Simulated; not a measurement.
# The vacancy V_Al in AlN (P6_3mc) at charge 0, part 3 of 3

How does the lattice of AlN (P6_3mc) respond to V_Al at charge 0, and which states lie at the filling edge? The model is a cell of 96 host atoms with 1 Al taken out.

Plane-wave PAW DFT, PBE; relaxation and single points of a defect supercell.

So far. Step 3 (Single point): Under PBE at the zone centre alone, the highest filled state is spin down, spread over 13 of 95 atoms, and the lowest empty one, 0.89 eV above it, is spin down, spread over 4 of 95 atoms.

### 4. One more run at this charge

Level of this step: plane-wave PAW DFT, PBE; relaxation of a defect supercell at fixed charge, one choice changed.

The first relaxation is repeated from another random start, with a change in its input.

The input, q0_M3.try0/input.yaml:

```yaml
crystal:
  lattice:
    - [9.39088498, 5.42182997, 0.0]
    - [-9.39088498, 5.42182997, 0.0]
    - [0.0, 0.0, 10.03558267]
  atoms:
    - { symbol: Al, position: [0.0, 0.16666667, 0.25010949] }
    - { symbol: Al, position: [0.16666667, 0.0, 0.25010949] }
    - { symbol: Al, position: [0.33333333, 0.33333333, 0.25010949] }
    - { symbol: Al, position: [0.0, 0.33333333, 0.50010948] }
    - { symbol: Al, position: [0.16666667, 0.16666667, 0.50010948] }
    - { symbol: Al, position: [0.33333333, 0.0, 0.50010948] }
    - { symbol: "N", position: [0.0, 0.33333333, 0.19088552] }
    - { symbol: "N", position: [0.16666667, 0.16666667, 0.19088552] }
    - { symbol: "N", position: [0.33333333, 0.0, 0.19088552] }
    - { symbol: "N", position: [0.0, 0.16666667, 0.44088552] }
    - { symbol: "N", position: [0.16666667, 0.0, 0.44088552] }
    - { symbol: "N", position: [0.33333333, 0.33333333, 0.44088552] }
    - { symbol: Al, position: [0.0, 0.16666667, 0.75010949] }
    - { symbol: Al, position: [0.16666667, 0.0, 0.75010949] }
    - { symbol: Al, position: [0.33333333, 0.33333333, 0.75010949] }
    - { symbol: Al, position: [0.0, 0.33333333, 1.00010948] }
    - { symbol: Al, position: [0.16666667, 0.16666667, 1.00010948] }
    - { symbol: Al, position: [0.33333333, 0.0, 1.00010948] }
    - { symbol: "N", position: [0.0, 0.33333333, 0.69088552] }
    - { symbol: "N", position: [0.16666667, 0.16666667, 0.69088552] }
    - { symbol: "N", position: [0.33333333, 0.0, 0.69088552] }
    - { symbol: "N", position: [0.0, 0.16666667, 0.94088552] }
    - { symbol: "N", position: [0.16666667, 0.0, 0.94088552] }
    - { symbol: "N", position: [0.33333333, 0.33333333, 0.94088552] }
    - { symbol: Al, position: [0.0, 0.66666667, 0.25010949] }
    - { symbol: Al, position: [0.16666667, 0.5, 0.25010949] }
    - { symbol: Al, position: [0.33333333, 0.83333333, 0.25010949] }
    - { symbol: Al, position: [0.0, 0.83333333, 0.50010948] }
    - { symbol: Al, position: [0.16666667, 0.66666667, 0.50010948] }
    - { symbol: Al, position: [0.33333333, 0.5, 0.50010948] }
    - { symbol: "N", position: [0.0, 0.83333333, 0.19088552] }
    - { symbol: "N", position: [0.16666667, 0.66666667, 0.19088552] }
    - { symbol: "N", position: [0.33333333, 0.5, 0.19088552] }
    - { symbol: "N", position: [0.0, 0.66666667, 0.44088552] }
    - { symbol: "N", position: [0.16666667, 0.5, 0.44088552] }
    - { symbol: "N", position: [0.33333333, 0.83333333, 0.44088552] }
    - { symbol: Al, position: [0.0, 0.66666667, 0.75010949] }
    - { symbol: Al, position: [0.16666667, 0.5, 0.75010949] }
    - { symbol: Al, position: [0.33333333, 0.83333333, 0.75010949] }
    - { symbol: Al, position: [0.0, 0.83333333, 1.00010948] }
    - { symbol: Al, position: [0.16666667, 0.66666667, 1.00010948] }
    - { symbol: Al, position: [0.33333333, 0.5, 1.00010948] }
    - { symbol: "N", position: [0.0, 0.83333333, 0.69088552] }
    - { symbol: "N", position: [0.16666667, 0.66666667, 0.69088552] }
    - { symbol: "N", position: [0.33333333, 0.5, 0.69088552] }
    - { symbol: "N", position: [0.0, 0.66666667, 0.94088552] }
    - { symbol: "N", position: [0.16666667, 0.5, 0.94088552] }
    - { symbol: "N", position: [0.33333333, 0.83333333, 0.94088552] }
    - { symbol: Al, position: [0.5, 0.16666667, 0.25010949] }
    - { symbol: Al, position: [0.66666667, 0.0, 0.25010949] }
    - { symbol: Al, position: [0.83333333, 0.33333333, 0.25010949] }
    - { symbol: Al, position: [0.5, 0.33333333, 0.50010948] }
    - { symbol: Al, position: [0.66666667, 0.16666667, 0.50010948] }
    - { symbol: Al, position: [0.83333333, 0.0, 0.50010948] }
    - { symbol: "N", position: [0.5, 0.33333333, 0.19088552] }
    - { symbol: "N", position: [0.66666667, 0.16666667, 0.19088552] }
    - { symbol: "N", position: [0.83333333, 0.0, 0.19088552] }
    - { symbol: "N", position: [0.5, 0.16666667, 0.44088552] }
    - { symbol: "N", position: [0.66666667, 0.0, 0.44088552] }
    - { symbol: "N", position: [0.83333333, 0.33333333, 0.44088552] }
    - { symbol: Al, position: [0.5, 0.16666667, 0.75010949] }
    - { symbol: Al, position: [0.66666667, 0.0, 0.75010949] }
    - { symbol: Al, position: [0.83333333, 0.33333333, 0.75010949] }
    - { symbol: Al, position: [0.5, 0.33333333, 1.00010948] }
    - { symbol: Al, position: [0.66666667, 0.16666667, 1.00010948] }
    - { symbol: Al, position: [0.83333333, 0.0, 1.00010948] }
    - { symbol: "N", position: [0.5, 0.33333333, 0.69088552] }
    - { symbol: "N", position: [0.66666667, 0.16666667, 0.69088552] }
    - { symbol: "N", position: [0.83333333, 0.0, 0.69088552] }
    - { symbol: "N", position: [0.5, 0.16666667, 0.94088552] }
    - { symbol: "N", position: [0.66666667, 0.0, 0.94088552] }
    - { symbol: "N", position: [0.83333333, 0.33333333, 0.94088552] }
    - { symbol: Al, position: [0.5, 0.66666667, 0.25010949] }
    - { symbol: Al, position: [0.66666667, 0.5, 0.25010949] }
    - { symbol: Al, position: [0.83333333, 0.83333333, 0.25010949] }
    - { symbol: Al, position: [0.5, 0.83333333, 0.50010948] }
    - { symbol: Al, position: [0.83333333, 0.5, 0.50010948] }
    - { symbol: "N", position: [0.5, 0.83333333, 0.19088552] }
    - { symbol: "N", position: [0.66666667, 0.66666667, 0.19088552] }
    - { symbol: "N", position: [0.83333333, 0.5, 0.19088552] }
    - { symbol: "N", position: [0.5, 0.66666667, 0.44088552] }
    - { symbol: "N", position: [0.66666667, 0.5, 0.44088552] }
    - { symbol: "N", position: [0.83333333, 0.83333333, 0.44088552] }
    - { symbol: Al, position: [0.5, 0.66666667, 0.75010949] }
    - { symbol: Al, position: [0.66666667, 0.5, 0.75010949] }
    - { symbol: Al, position: [0.83333333, 0.83333333, 0.75010949] }
    - { symbol: Al, position: [0.5, 0.83333333, 1.00010948] }
    - { symbol: Al, position: [0.66666667, 0.66666667, 1.00010948] }
    - { symbol: Al, position: [0.83333333, 0.5, 1.00010948] }
    - { symbol: "N", position: [0.5, 0.83333333, 0.69088552] }
    - { symbol: "N", position: [0.66666667, 0.66666667, 0.69088552] }
    - { symbol: "N", position: [0.83333333, 0.5, 0.69088552] }
    - { symbol: "N", position: [0.5, 0.66666667, 0.94088552] }
    - { symbol: "N", position: [0.66666667, 0.5, 0.94088552] }
    - { symbol: "N", position: [0.83333333, 0.83333333, 0.94088552] }
  host:
    repeats: [2, 2, 2]
    atoms:
      - { symbol: Al, position: [0.0, 0.33333333, 0.50021897] }
      - { symbol: Al, position: [0.33333333, 0.0, 0.50021897] }
      # ... 10 more atoms of the perfect host
basis:
  ecutwfc: 420
  xc_grid: 2
hamiltonian:
  xc: pbe
kpoints:
  mp_grid: { grid: [1, 1, 1] }
magnetization:
  spin_polarized: true
  initial_magnetization: 3
  spin_locking: { lock_magnetization: hard }
scf:
  occupations: { method: fermi_dirac, width: 0.01 }
  max_iter: 80
output:
  forces: true
  charged_corrections:
    epsilon: [4.48, 4.48, 4.7]
    static_epsilon: [8.29, 8.29, 9.84]
    defect_position: [0.666667, 0.666667, 0.500109]
relax:
  f_tol: 0.05
  max_steps: 40
  random_displacement: { amplitude: 0.05, seed: 7896 }
```

Started as:

```console
$ dft run input.yaml --threads 4 --pin off --max-ram 9420MiB --backend cpu --events-out ev --progress --plain --runs-dir out
```

Numbers of over 12 decimals in the logs are rounded to 6 here.

Output:

```text
[...]
Crystal: 95 atoms, lattice volume = 1021.939 Å³
Basis set: ecut = 420 eV, 20001 PW (Γ), exchange–correlation on 150×150×144 points (8 copies of the dense FFT grid, shifted against one another)
Bands: 287, of which v1, the nominal top of the filled ones, is band 191 counted from 1 (190 counted from 0)
Symmetry: 1 space group operations
k-points: 1
[...]
Starting moments: Σ|m| = 3 μB on 95 of 95 sites
[...]
SCF iter   1: F=—  HF=-43879.091074 eV  |F-HF|=—  |Δ(HF+E_count)|=         —  Δρ=6.98e-2 (↑6.80e-2 ↓6.98e-2)  dr2=2.29e2  dr2_m=1.54e0  M=3.000 μB ∫|m|=3.048 μB  β_m=0.30  ethr=3.10e-3  ⟨swp⟩=6.0  Hψ=2486  notcnv=0  defer=32
[...]
SCF iter  10: F=-43813.991857 eV  HF=-43813.991858 eV  |F-HF|=7.34e-7  |Δ(HF+E_count)|=   3.38e-5  Δρ=1.41e-5 (↑1.01e-5 ↓1.41e-5)  dr2=5.80e-6  dr2_m=1.99e-7  M=3.000 μB ∫|m|=3.226 μB  ethr=1.64e-8  ⟨swp⟩=1.5  Hψ=1286  notcnv=0
SCF 1 converged in 10 iterations: F = -43813.991857 eV  dr2 = 5.80e-6
[...]
relax step   1: F+E_penalty+E_count = -43813.99185714 eV  Δ(F+E_penalty+E_count) = +0.000e0 eV  max|allowed force component| = 2.030e0 eV/Å  Δτ_max = 0.0000 Å  (10 SCF iters, dr2 threshold 6.25e-5 eV, accepted)
[...]
relax step   2: F+E_penalty+E_count = -43816.29120394 eV  Δ(F+E_penalty+E_count) = -2.299e0 eV  max|allowed force component| = 1.070e0 eV/Å  Δτ_max = 0.1653 Å  (7 SCF iters, dr2 threshold 1.00e-4 eV, accepted)
[...]
atom   1  Al     0.00144193     0.00553856    -0.00202933
  atom   2  Al    -0.00167993     0.00480660    -0.00280717
  [... 70 atoms left out ...]
  atom  73  Al    -0.00326290    -0.00193943    -0.01112926
  atom  74  Al     0.00432469    -0.00184573    -0.00751277
  atom  75  Al     0.00034648     0.00542535    -0.00582897
  [... 5 atoms left out ...]
  atom  81  N      0.00275114     0.00169513    -0.00598429
  atom  82  N     -0.00327371     0.00204681    -0.00480963
  atom  83  N      0.00092943    -0.00460861    -0.00576468
  atom  84  Al    -0.00387509    -0.00264978     0.00300832
  atom  85  Al     0.00375594    -0.00180797     0.00377724
  atom  86  Al     0.00011846     0.00359547     0.00171466
  [... 4 atoms left out ...]
  atom  91  N      0.00097700     0.00105144     0.00206649
  [... 4 atoms left out ...]
  max |Σ_I F_I| component: 6.51e-4 eV/Å
--- Band table (eV) ---
[...]
--- Relaxed structure (5 steps of the walk, 5 accepted, 0 SCFs on fresh bases) ---
  F+E_penalty+E_count = -43817.20160687 eV   max|allowed force component| = 1.670e-2 eV/Å
  atoms:
    - { symbol: Al, position: [-0.000930, 0.166463, 0.249944] }
    - { symbol: Al, position: [0.165946, -0.000410, 0.249954] }
    [... 70 atoms left out ...]
    - { symbol: Al, position: [0.500829, 0.667026, 0.247876] }
    - { symbol: Al, position: [0.666510, 0.501342, 0.247834] }
    - { symbol: Al, position: [0.832197, 0.832716, 0.247827] }
    [... 5 atoms left out ...]
    - { symbol: N, position: [0.481614, 0.667026, 0.434788] }
    - { symbol: N, position: [0.666509, 0.482102, 0.434757] }
    - { symbol: N, position: [0.851472, 0.851992, 0.434759] }
    - { symbol: Al, position: [0.497505, 0.667033, 0.748863] }
    - { symbol: Al, position: [0.666510, 0.498030, 0.748854] }
    - { symbol: Al, position: [0.835520, 0.836040, 0.748878] }
    [... 4 atoms left out ...]
    - { symbol: N, position: [0.666506, 0.667035, 0.712233] }
    [... 4 atoms left out ...]
[key lines of the parts left out:]
SCF converged after 8 iterations
Magnetization: 3.0000 μB (192.0000 up, 189.0000 down)
Free energy (F): -43817.201607 eV
Fermi energy:    7.199982 (↑ 8.799073, ↓ 7.198518) eV
```

It took 75 s on 4 threads of Arm Neoverse V1, shared host; peak memory 1.8 GiB; 4.9 min of CPU time.

What was changed: loose forces. The energy stays within 0.1 meV, so this change doesn't matter here.

From the caveats of place-levels on the PBE run of this state at the zone centre alone, each cut to its opening words:

- charge 0 (3 μB): its only k-point is the zone centre, where a defect's energies can be off by tenths of an eV or more
- charge 0 (3 μB): flagged: stability check not made

### 5. Outcome

```json
{
 "charge": "0",
 "total moment": "3.00 μB, locked in the input",
 "energy gained in the first finished relaxation of this state as set up": "2.90 eV, from the randomly displaced start",
 "largest displacement from the ideal sites": "0.22 Å",
 "atoms nearest to the centre": "N 2.11, N 2.11, N 2.11, N 2.13, Al 3.09, Al 3.09, Al 3.09, Al 3.11, Al 3.11, Al 3.11, N 3.13, Al 3.14, Al 3.14, Al 3.14 Å",
 "highest filled state at the first k-point": "spin down, spread over 13 of 95 atoms",
 "lowest empty state at the first k-point": "0.89 eV above it, spin down, spread over 4 of 95 atoms",
 "largest moment in an atom's sphere": "0.44 μB on N81; 3 others come within a tenth of that",
 "largest contact hyperfine coupling": "7.4 MHz (14N, N81)"
}
```

At charge 0 the cell relaxes by 2.90 eV from its start (a figure that depends in part on that start) in its first finished relaxation; after the last one (PBE) atoms stand up to 0.22 Å from the ideal sites; at the first k-point the highest filled state is spread over 13 of 95 atoms and the lowest empty one lies 0.89 eV above it. place-levels (PBE) holds charge 0 at 3 μB. The energy fell by 2.904 eV from the randomly displaced start; against the sites as typed, N91 ends farthest off, by 0.22 Å, once the mean shift is taken out. What this leaves open: sampling at the zone centre alone can move energies of charged and open-shell states by tenths of an eV or more in cells of this size; PBE makes the gap too small and tends to spread out bound carriers.

[Logs are printed without paths, hosts, clocks, repeated set-up lines and the standing remarks that a program may print on its own settings, such as how far it seeks lower states.]

[Hosts, paths, dates, database ids (printed as entryN), source tags and the programs' standing remarks are cut or masked in the printed files.]

[A defect's name tells the site on which it was built; relaxed atoms can leave that site.]

[For some hosts the program warned that the k-mesh of the response run may be too coarse for force constants and the static dielectric constant; such warnings are not shown here.]
